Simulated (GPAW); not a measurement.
The P K edge of atom 2 in KPF6 (R-3), with 6 F at 1.62 Å (octahedral, site symmetry -3), was computed in 2 ways: full core hole (charged cell) and no core hole. Program and functional: GPAW, LDA, Gaussian full width 0.9 eV up to 4 eV, rising linearly to 3.5 eV at 25 eV; cells of 8 and 24 atoms (the run without a hole in the smaller).

Each run is counted from its own lowest empty level or Fermi level and scaled to a mean of 1 over its first 20 eV.

```csv
E (eV),run 1,run 2
-2.0,0.00,0.00
-1.5,0.00,0.00
-1.0,0.00,0.00
-0.5,0.00,0.00
0.0,0.00,0.00
0.5,0.00,0.01
1.0,0.00,0.01
1.5,0.00,0.01
2.0,0.00,0.02
2.5,0.01,0.05
3.0,0.50,0.23
3.5,6.05,0.56
4.0,15.51,0.91
4.5,8.82,1.16
5.0,1.54,1.04
5.5,0.31,0.89
6.0,0.37,1.79
6.5,0.54,4.31
7.0,0.64,6.94
7.5,0.67,6.99
8.0,0.59,4.46
8.5,0.41,2.01
9.0,0.23,0.91
9.5,0.14,0.59
10.0,0.11,0.43
10.5,0.10,0.30
11.0,0.08,0.24
11.5,0.07,0.22
12.0,0.07,0.23
12.5,0.07,0.27
13.0,0.08,0.33
13.5,0.09,0.39
14.0,0.11,0.43
14.5,0.14,0.43
15.0,0.18,0.41
15.5,0.22,0.38
16.0,0.26,0.35
16.5,0.28,0.33
17.0,0.28,0.31
17.5,0.27,0.30
18.0,0.26,0.30
18.5,0.24,0.32
19.0,0.24,0.36
19.5,0.24,0.39
20.0,0.24,0.43
20.5,0.26,0.45
21.0,0.28,0.46
21.5,0.31,0.46
22.0,0.33,0.43
22.5,0.36,0.40
23.0,0.37,0.37
23.5,0.37,0.33
24.0,0.35,0.31
24.5,0.33,0.30
25.0,0.30,0.29
25.5,0.28,0.29
26.0,0.26,0.30
26.5,0.25,0.32
27.0,0.25,0.33
27.5,0.25,0.35
28.0,0.27,0.37
28.5,0.28,0.39
29.0,0.30,0.41
29.5,0.32,0.42
30.0,0.33,0.44
30.5,0.35,0.45
31.0,0.36,0.45
31.5,0.38,0.45
32.0,0.39,0.45
```

**Question.** Which run is which?

Run 1: full core hole (charged cell) (area from −2 to 6 eV 16.5, main maxima 4.1 eV (15.57) and 7.5 eV (0.67)). Run 2: no core hole (area from −2 to 6 eV 2.8, main maxima 4.6 eV (1.18), 7.3 eV (7.37) and 21.0 eV (0.46)). With each curve scaled to its own mean, the area from −2 to 6 eV with the hole is 16.5 against 2.8, and the centre of weight from −1 to 20 eV moves by -2.9 eV: the hole pulls the absorber's empty states down.

Run times and hardware (GPAW, LDA, KPF6, cutoff 500 eV), all on 4 MPI ranks of Arm Neoverse V2, shared host:

| run | atoms | k-mesh | spectrum's k-mesh | empty bands | core hole | wall time |
| --- | --- | --- | --- | --- | --- | --- |
| SCF | 8 | 6×6×6 | – | – | – | 41 s |
| core-level spectrum | 8 | 6×6×6 | 4×4×4 | 64 | – | 78 s |
| core-level spectrum | 24 | 2×2×2 | 3×3×3 | 185 | FCH | 6.6 min |

[Banner, clock and machine lines of the logs are left out without a mark of their own.]

[Logs are printed without paths, hosts, clocks, repeated set-up lines and the standing remarks that a program may print on its own settings, such as how far it seeks lower states.]

[Hosts, paths, dates, database ids (printed as entryN), source tags and the programs' standing remarks are cut or masked in the printed files.]

[Lists of maxima count a maximum above −3 eV only where it reaches 4 % of the highest in the window and stands out from its surroundings by 2 % of it (1.5 % where it reaches 55 %); shoulders and weaker maxima are passed over, and of the rest the first, up to two pre-edge ones and the few strongest are named.]
